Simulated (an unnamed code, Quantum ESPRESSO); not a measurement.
# Lattice dynamics of AgI (F-43m) in two programs, part 2 of 4

Wanted: phonon bands, density of states and zone-centre response of AgI (F-43m).

Quantum ESPRESSO 7.5; DFT PBE, scalar-relativistic, plane waves, PseudoDojo norm-conserving pseudopotentials.

So far. Step 2 (A probe with smearing): A gap of 1.3 eV opens on this mesh, so the crystal is taken as an insulator; the start stands at 2.0 GPa. Step 4 (Ground state): The cell stands at 0.087 GPa, close enough for phonons. The relaxed cell has a = 6.609 Å (conventional setting).

The database entry behind the starting cell differs from later determinations by our own check (about 0.3 % short), so it need not match the best structure at ambient conditions.

### Step 5. Linear response on the mesh

Linear response treats each wavevector in the unit cell, with no supercell; the 2×2×2 mesh fixes the range of the force constants to be had.

The input, ph.in:

```
phonons
 &inputph
    prefix='x',
    outdir='./tmp',
    fildyn='x.dyn',
    tr2_ph=1.0d-18,
    epsil=.true.,
    ldisp=.true.,
    nq1=2,
    nq2=2,
    nq3=2,
 /
```

Command:

```console
$ OMP_NUM_THREADS=1 mpirun -n 4 ph.x -nk 4 -in ph.in > ph.out
```

Numbers of over 12 decimals in the logs are rounded to 6 here.

Log:

```text
[banners, grids, parts of the stress and lines that vanish by symmetry left out]
[banner, memory and clock lines left out]
Program PHONON v.7.5

     ./tmp/x.save/

     IMPORTANT: XC functional enforced from input :
     Exchange-correlation= PBE
                           (   1   4   3   4   0   0   0)
     Any further DFT definition will be discarded
     Please, verify this is what you really want

     G-vector sticks info

     Reading collected, re-writing distributed wavefunctions in ./tmp/

     Dynamical matrices for ( 2, 2, 2)  uniform grid of q-points
     (   3 q-points):
       N         xq(1)         xq(2)         xq(3)
       1   0.000000000   0.000000000   0.000000000
       2   0.500000000  -0.500000000   0.500000000
       3   0.000000000  -1.000000000   0.000000000

     Number and degeneracy of irreps per q-point
       N         xq(1)         xq(2)         xq(3)   N irreps
       1   0.000000000   0.000000000   0.000000000       2
        3   3
       2   0.500000000  -0.500000000   0.500000000       4
        1   1   2   2
       3   0.000000000  -1.000000000   0.000000000       4
        1   1   2   2

     Calculation of q =    0.0000000   0.0000000   0.0000000

     phonons

     bravais-lattice index     =            2
     lattice parameter (alat)  =      12.4892  a.u.
     unit-cell volume          =     487.0214 (a.u.)^3
     number of atoms/cell      =            2
     number of atomic types    =            2
     kinetic-energy cut-off    =      82.0000  Ry
     charge density cut-off    =     328.0000  Ry
     convergence threshold     =      1.0E-18
     beta                      =       0.7000
     number of iterations used =            4
     Exchange-correlation= PBE
                           (   1   4   3   4   0   0   0)

     celldm(1)=   12.48924  celldm(2)=    0.00000  celldm(3)=    0.00000
     celldm(4)=    0.00000  celldm(5)=    0.00000  celldm(6)=    0.00000

     crystal axes: (cart. coord. in units of alat)
               a(1) = ( -0.5000  0.0000  0.5000 )
               a(2) = (  0.0000  0.5000  0.5000 )
               a(3) = ( -0.5000  0.5000  0.0000 )

     reciprocal axes: (cart. coord. in units 2 pi/alat)
               b(1) = ( -1.0000 -1.0000  1.0000 )
               b(2) = (  1.0000  1.0000  1.0000 )
               b(3) = ( -1.0000  1.0000 -1.0000 )

     Atoms inside the unit cell:

     Cartesian axes

     site n.  atom      mass           positions (alat units)
        1  Ag    107.8682   tau(    1) = (    0.00000    0.00000    0.00000  )
        2  I     126.9045   tau(    2) = (   -0.25000    0.25000    0.25000  )

     Computing dynamical matrix for
                    q = (   0.0000000   0.0000000   0.0000000 )

     25 Sym.Ops. (with q -> -q+G )

     G cutoff = 1295.9437  (  48767 G-vectors)     FFT grid: ( 54, 54, 54)
     number of k points=    16

     PseudoPot. # 1 for Ag read from file:
     ./pseudo/Ag.upf
     Pseudo is Norm-conserving + core correction, Zval = 19.0

     PseudoPot. # 2 for I  read from file:
     ./pseudo/I.upf
     Pseudo is Norm-conserving + core correction, Zval =  7.0

     Mode symmetry, T_d (-43m)  point group:

     Electric field:
     Dielectric constant
     Born effective charges in two ways

     Atomic displacements:
     There are    2 irreducible representations

     Representation     1      3 modes -  To be done

     Representation     2      3 modes -  To be done

     Alpha used in Ewald sum =   2.8000

     Electric Fields Calculation

      thresh= 1.000E-02 alpha_mix =  0.700 |ddv_scf|^2 =  5.553E-08

      [... iterations left out ...]
      thresh= 2.312E-10 alpha_mix =  0.700 |ddv_scf|^2 =  1.084E-19

     End of electric fields calculation

          Dielectric constant in cartesian axis

          (       5.554926976      -0.000000000      -0.000000000 )
          (      -0.000000000       5.554926976       0.000000000 )
          (      -0.000000000       0.000000000       5.554926976 )

          Effective charges (d Force / dE) in cartesian axis without acoustic sum rule applied (asr)

           atom    1  Ag    Mean Z*:        1.30182
      Ex  (        1.30182       -0.00000       -0.00000 )
      Ey  (       -0.00000        1.30182        0.00000 )
      Ez  (       -0.00000        0.00000        1.30182 )
           atom    2  I     Mean Z*:       -1.33844
      Ex  (       -1.33844       -0.00000        0.00000 )
      Ey  (        0.00000       -1.33844        0.00000 )
      Ez  (       -0.00000        0.00000       -1.33844 )

          Effective charges Sum: Mean:       -0.03662
             -0.03662       -0.00000       -0.00000
             -0.00000       -0.03662        0.00000
             -0.00000        0.00000       -0.03662

          Effective charges (d Force / dE) in cartesian axis with asr applied:
           atom    1  Ag    Mean Z*:        1.32013
      E*x (        1.32013       -0.00000       -0.00000 )
      E*y (       -0.00000        1.32013        0.00000 )
      E*z (       -0.00000        0.00000        1.32013 )
           atom    2  I     Mean Z*:       -1.32013
      E*x (       -1.32013        0.00000        0.00000 )
      E*y (        0.00000       -1.32013       -0.00000 )
      E*z (        0.00000       -0.00000       -1.32013 )

     Representation #   1 modes #   1   2   3

     Self-consistent Calculation

      thresh= 1.000E-02 alpha_mix =  0.700 |ddv_scf|^2 =  3.119E-08

      [... iterations left out ...]
      thresh= 5.809E-10 alpha_mix =  0.700 |ddv_scf|^2 =  6.772E-19

     End of self-consistent calculation

     Convergence has been achieved

     Representation #   2 modes #   4   5   6

     Self-consistent Calculation

      thresh= 1.000E-02 alpha_mix =  0.700 |ddv_scf|^2 =  2.681E-06

      [... iterations left out ...]
      thresh= 3.284E-10 alpha_mix =  0.700 |ddv_scf|^2 =  8.422E-19

     End of self-consistent calculation

     Convergence has been achieved

     Number of q in the star =    1
     List of q in the star:
          1   0.000000000   0.000000000   0.000000000

          Dielectric constant in cartesian axis

          (       5.554926976      -0.000000000      -0.000000000 )
          (      -0.000000000       5.554926976       0.000000000 )
          (      -0.000000000       0.000000000       5.554926976 )

          Effective charges (d Force / dE) in cartesian axis without acoustic sum rule applied (asr)

           atom    1  Ag    Mean Z*:        1.30182
      Ex  (        1.30182       -0.00000       -0.00000 )
      Ey  (       -0.00000        1.30182        0.00000 )
      Ez  (       -0.00000        0.00000        1.30182 )
           atom    2  I     Mean Z*:       -1.33844
      Ex  (       -1.33844       -0.00000        0.00000 )
      Ey  (        0.00000       -1.33844        0.00000 )
      Ez  (       -0.00000        0.00000       -1.33844 )

          Effective charges Sum: Mean:       -0.03662
             -0.03662       -0.00000       -0.00000
             -0.00000       -0.03662        0.00000
             -0.00000        0.00000       -0.03662

          Effective charges (d Force / dE) in cartesian axis with asr applied:
           atom    1  Ag    Mean Z*:        1.32013
      E*x (        1.32013       -0.00000       -0.00000 )
      E*y (       -0.00000        1.32013        0.00000 )
      E*z (       -0.00000        0.00000        1.32013 )
           atom    2  I     Mean Z*:       -1.32013
      E*x (       -1.32013        0.00000        0.00000 )
      E*y (        0.00000       -1.32013       -0.00000 )
      E*z (        0.00000       -0.00000       -1.32013 )

          Effective charges (d P / du) in cartesian axis

           atom      1Ag
      Px  (        1.30181       -0.00000        0.00000 )
      Py  (       -0.00000        1.30181        0.00000 )
      Pz  (       -0.00000        0.00000        1.30181 )
           atom      2I
      Px  (       -1.33846        0.00000       -0.00000 )
      Py  (        0.00000       -1.33846        0.00000 )
      Pz  (       -0.00000        0.00000       -1.33846 )

     Diagonalizing the dynamical matrix

     q = (    0.000000000   0.000000000   0.000000000 )

 **************************************************************************
     freq (    1) =      -0.052871 [THz] =      -1.763578 [cm-1]
     freq (    2) =      -0.052871 [THz] =      -1.763578 [cm-1]
     freq (    3) =      -0.052871 [THz] =      -1.763578 [cm-1]
     freq (    4) =       2.713475 [THz] =      90.511780 [cm-1]
     freq (    5) =       2.713475 [THz] =      90.511780 [cm-1]
     freq (    6) =       2.713475 [THz] =      90.511780 [cm-1]
 **************************************************************************

     Mode symmetry, T_d (-43m)  point group:

     freq (   1-   3) =         -1.8  [cm-1]   --> T_2  G_15 P_4   I+R
     freq (   4-   6) =         90.5  [cm-1]   --> T_2  G_15 P_4   I+R

     Calculation of q =    0.5000000  -0.5000000   0.5000000
     [... set-up and bands at k+q left out ...]

     Mode symmetry, C_3v (3m)   point group:

     Atomic displacements:
     There are    4 irreducible representations

     Representation     1      1 modes -  To be done

     Representation     2      1 modes -  To be done

     Representation     3      2 modes -  To be done

     Representation     4      2 modes -  To be done

     Message from routine init_vloc:
     Interpolation table for Vloc re-allocated

     Alpha used in Ewald sum =   2.8000

     Representation #   1 mode #   1

     Self-consistent Calculation

      thresh= 1.000E-02 alpha_mix =  0.700 |ddv_scf|^2 =  1.933E-04

      [... iterations left out ...]
      thresh= 2.083E-10 alpha_mix =  0.700 |ddv_scf|^2 =  4.830E-19

     End of self-consistent calculation

     Convergence has been achieved

     Representation #   2 mode #   2

     Self-consistent Calculation

[...]
[... iterations left out ...]
[...]
End of self-consistent calculation

     Convergence has been achieved

     Representation #   3 modes #   3   4

     Self-consistent Calculation

[...]
[... iterations left out ...]
[...]
End of self-consistent calculation

     Convergence has been achieved

     Representation #   4 modes #   5   6

     Self-consistent Calculation

[...]
[... iterations left out ...]
[...]
End of self-consistent calculation

     Convergence has been achieved

     Number of q in the star =    4
     List of q in the star:
          1   0.500000000  -0.500000000   0.500000000
          2  -0.500000000   0.500000000   0.500000000
          3   0.500000000   0.500000000  -0.500000000
          4  -0.500000000  -0.500000000  -0.500000000

     Diagonalizing the dynamical matrix

     q = (    0.500000000  -0.500000000   0.500000000 )

 **************************************************************************
     freq (    1) =       0.621824 [THz] =      20.741824 [cm-1]
     freq (    2) =       0.621824 [THz] =      20.741824 [cm-1]
     freq (    3) =       2.152147 [THz] =      71.787881 [cm-1]
     freq (    4) =       2.922946 [THz] =      97.498970 [cm-1]
     freq (    5) =       2.922946 [THz] =      97.498970 [cm-1]
     freq (    6) =       3.298120 [THz] =     110.013458 [cm-1]
 **************************************************************************

     Mode symmetry, C_3v (3m)   point group:

     freq (   1-   2) =         20.7  [cm-1]   --> E    L_3
     freq (   3-   3) =         71.8  [cm-1]   --> A_1  L_1
     freq (   4-   5) =         97.5  [cm-1]   --> E    L_3
     freq (   6-   6) =        110.0  [cm-1]   --> A_1  L_1

     Calculation of q =    0.0000000  -1.0000000   0.0000000
     [... set-up and bands at k+q left out ...]

     Mode symmetry, D_2d (-42m) point group:

     Atomic displacements:
     There are    4 irreducible representations

     Representation     1      1 modes -  To be done

     Representation     2      1 modes -  To be done

     Representation     3      2 modes -  To be done

     Representation     4      2 modes -  To be done

     Alpha used in Ewald sum =   2.8000

     Representation #   1 mode #   1

     Self-consistent Calculation

[...]
[... iterations left out ...]
[...]
End of self-consistent calculation

     Convergence has been achieved

     Representation #   2 mode #   2

     Self-consistent Calculation

[...]
[... iterations left out ...]
[...]
End of self-consistent calculation

     Convergence has been achieved

     Representation #   3 modes #   3   4

     Self-consistent Calculation

      thresh= 1.000E-02 alpha_mix =  0.700 |ddv_scf|^2 =  2.342E-07

      [... iterations left out ...]
      thresh= 1.461E-10 alpha_mix =  0.700 |ddv_scf|^2 =  2.713E-19

     End of self-consistent calculation

     Convergence has been achieved

     Representation #   4 modes #   5   6

     Self-consistent Calculation

      thresh= 1.000E-02 alpha_mix =  0.700 |ddv_scf|^2 =  9.753E-06

      [... iterations left out ...]
      thresh= 2.828E-10 alpha_mix =  0.700 |ddv_scf|^2 =  5.359E-19

     End of self-consistent calculation

     Convergence has been achieved

     Number of q in the star =    3
     List of q in the star:
          1   0.000000000  -1.000000000   0.000000000
          2   0.000000000   0.000000000  -1.000000000
          3  -1.000000000   0.000000000   0.000000000

     Diagonalizing the dynamical matrix

     q = (    0.000000000  -1.000000000   0.000000000 )

 **************************************************************************
     freq (    1) =       0.779210 [THz] =      25.991654 [cm-1]
     freq (    2) =       0.779210 [THz] =      25.991654 [cm-1]
     freq (    3) =       2.499406 [THz] =      83.371214 [cm-1]
     freq (    4) =       3.019063 [THz] =     100.705097 [cm-1]
     freq (    5) =       3.161247 [THz] =     105.447847 [cm-1]
     freq (    6) =       3.161247 [THz] =     105.447847 [cm-1]
 **************************************************************************

     Mode symmetry, D_2d (-42m) point group:

     freq (   1-   2) =         26.0  [cm-1]   --> E    X_5  W_3
     freq (   3-   3) =         83.4  [cm-1]   --> B_2  X_3  W_2
     freq (   4-   4) =        100.7  [cm-1]   --> A_1  X_1  W_1
     freq (   5-   6) =        105.4  [cm-1]   --> E    X_5  W_3
```

Numbers from this step:

| Item | Value |
| --- | --- |
| miss of the charge sum rule | 0.03662 e |
| largest acoustic frequency at the zone centre before the sum rule | -1.76 cm⁻¹ |
| highest optical zone-centre mode (no LO-TO term) | 90.51 cm⁻¹ |
| lowest optical zone-centre mode | 90.51 cm⁻¹ |
| mean high-frequency dielectric constant | 5.555 |
| largest Born charge in size (third of the trace) | 1.338 e |
| lowest mode on the q mesh (acoustic ones at the zone centre apart) | 20.74 cm⁻¹ |

Frequencies (cm⁻¹) at each irreducible wavevector; negative means imaginary. Frequencies by wavevector:

| q (fractions) | star | mode 1 | mode 2 | mode 3 | mode 4 | mode 5 | mode 6 |
| --- | --- | --- | --- | --- | --- | --- | --- |
| 0 0 0 | 1 | -1.76 | -1.76 | -1.76 | 90.51 | 90.51 | 90.51 |
| 0 0 -0.5 | 4 | 20.74 | 20.74 | 71.79 | 97.5 | 97.5 | 110 |
| 0 -0.5 -0.5 | 3 | 25.99 | 25.99 | 83.37 | 100.7 | 105.5 | 105.5 |

Born charge (rows field, columns displacement), before the sum rule (e), principal values of the symmetric part by kind of site:

| atom | atoms with these values | low | middle | high | mean |
| --- | --- | --- | --- | --- | --- |
| Ag1 | 1 | 1.30 | 1.30 | 1.30 | 1.30 |
| I2 | 1 | -1.34 | -1.34 | -1.34 | -1.34 |

In full for Ag1:

```
1.30 0.00 0.00
0.00 1.30 0.00
0.00 0.00 1.30
```

High-frequency dielectric tensor:

```
5.55 0.00 0.00
0.00 5.55 0.00
0.00 0.00 5.55
```

The acoustic modes at Γ come out as far as 1.8 cm⁻¹ from zero, where they should vanish, a small numerical error; the Born charges miss their sum rule by 0.037 e, which is fair.

### Step 6. Fourier transform to real space

The dynamical matrices of the mesh are Fourier-transformed to force constants in real space, after the long-range dipole part is taken out.

The input, q2r.in:

```
 &input
    fildyn='x.dyn',
    zasr='crystal',
    flfrc='x.fc',
 /
```

Command:

```console
$ q2r.x < q2r.in > q2r.out
```

Log:

```text
[banners, grids, parts of the stress and lines that vanish by symmetry left out]
[banner, memory and clock lines left out]
Program Q2R v.7.5

  reading grid info from file x.dyn0

  reading force constants from file x.dyn1
 macroscopic fields = T
   5.55493  -0.00000  -0.00000
  -0.00000   5.55493   0.00000
[...]
na=            1
[...]
na=            2
[...]
0.00000  -1.33844   0.00000
  -0.00000   0.00000  -1.33844
  Norm of the difference between old and new effective charges:    0.044851
  alpha Ewald:    3.951048
  nqs=            1
 q=   0.00000000  0.00000000  0.00000000
  reading force constants from file x.dyn2
  alpha Ewald:    3.951048
  nqs=            4
 q=   0.50000000 -0.50000000  0.50000000
[...]
reading force constants from file x.dyn3
  alpha Ewald:    3.951048
  nqs=            3
[...]
q=   0.00000000  0.00000000 -1.00000000
 q=  -1.00000000  0.00000000  0.00000000

      q-space grid ok, #points =    8

      fft-check success (sum of imaginary terms < 10^-12)
```

### Step 7. Interpolated phonon bands

From the force constants any wavevector is cheap; points of the mesh come back as solved, but for the sum rule and, in polar crystals, the LO-TO term at Γ; the rest is interpolation.

The input, matdyn.in:

```
 &input
    asr='crystal',
    flfrc='x.fc',
    flfrq='x.freq',
    flvec='x.modes',
    q_in_band_form=.true.,
    q_in_cryst_coord=.true.,
 /
8
  0.0000000   0.0000000   0.0000000  12  ! GAMMA
 -0.0000000   0.5000000   0.5000000  12  ! X
 -0.0000000   0.6250000   0.3750000   1  ! U
 -0.3750000   0.3750000  -0.0000000  12  ! K
  0.0000000   0.0000000   0.0000000  12  ! GAMMA
 -0.0000000   0.5000000  -0.0000000  12  ! L
 -0.2500000   0.5000000   0.2500000  12  ! W
 -0.0000000   0.5000000   0.5000000   1  ! X
```

Command:

```console
$ matdyn.x -in matdyn.in > matdyn.out
```

Log:

```text
[banner, memory and clock lines left out]
Program MATDYN v.7.5

 mass for atomic type   1 not given; uses mass from file x.fc
 mass for atomic type   2 not given; uses mass from file x.fc
 Norm of the difference between old and new effective charges:    1.095e-17

 Norm of the difference between old and new force-constants:   2.08205e-05
```

Numbers from this step:

* lowest frequency on the path: 0 cm⁻¹

Matdyn.x, sum rule crystal. The phonon branches at the labelled points (cm⁻¹):

| point | branch 1 | branch 2 | branch 3 | branch 4 | branch 5 | branch 6 |
| --- | --- | --- | --- | --- | --- | --- |
| Γ | 0 | 0 | 0 | 90 | 90 | 109 |
| halfway | 19 | 19 | 56 | 98 | 98 | 106 |
| X | 26 | 26 | 83 | 101 | 105 | 105 |
| halfway | 26 | 32 | 81 | 99 | 105 | 108 |
| U | 25 | 42 | 75 | 97 | 103 | 111 |
| jump to K | 25 | 42 | 75 | 97 | 103 | 111 |
| halfway | 18 | 34 | 52 | 95 | 101 | 106 |
| Γ | 0 | 0 | 0 | 90 | 90 | 109 |
| halfway | 15 | 15 | 53 | 94 | 94 | 108 |
| L | 21 | 21 | 72 | 98 | 98 | 110 |
| halfway | 25 | 39 | 70 | 97 | 101 | 110 |
| W | 34 | 40 | 74 | 94 | 108 | 109 |
| halfway | 30 | 33 | 79 | 97 | 107 | 108 |
| X | 26 | 26 | 83 | 101 | 105 | 105 |

The phonon branches as a text plot (rows in cm⁻¹):

```
    109 |******        ********  ******************************
    104 |      *************   **                      ***    ***
    100 |      ***  *****   ******               ******       ***
     95 |   ***          ***   *****       ******     ********
     90 |***                      *********
     86 |            *
     81 |          ** ***                                     ***
     76 |         *      *                                ****
     72 |        *        **                    **********
     67 |                   **                 *
     62 |       *             *               *
     58 |      *               *             *
     53 |                       *           *
     49 |     *                  *
     44 |                 *****            *           **
     39 |    *           *     *  *       *           *  ****
     35 |               *       *                    *    ****
     30 |   *          *         * *     *          *  ***   ***
     25 |         ***********     *                * **        **
     21 |  *   ***           ***    *   *      ******
     16 |    **                 ** *        ***
     12 | * *                     *****   **
      7 |  *                        *** **
      2 |**                          ***
         Γ           X  U|K            Γ         L        W     X
```

All branches are real along the path.

(Continued in part 3 of 4.)

[Host names and launcher messages were left out of these logs when they were recorded.]

[Logs are printed without paths, hosts, clocks, repeated set-up lines and the standing remarks that a program may print on its own settings, such as how far it seeks lower states.]

[Hosts, paths, dates, database ids (printed as entryN), source tags and the programs' standing remarks are cut or masked in the printed files.]
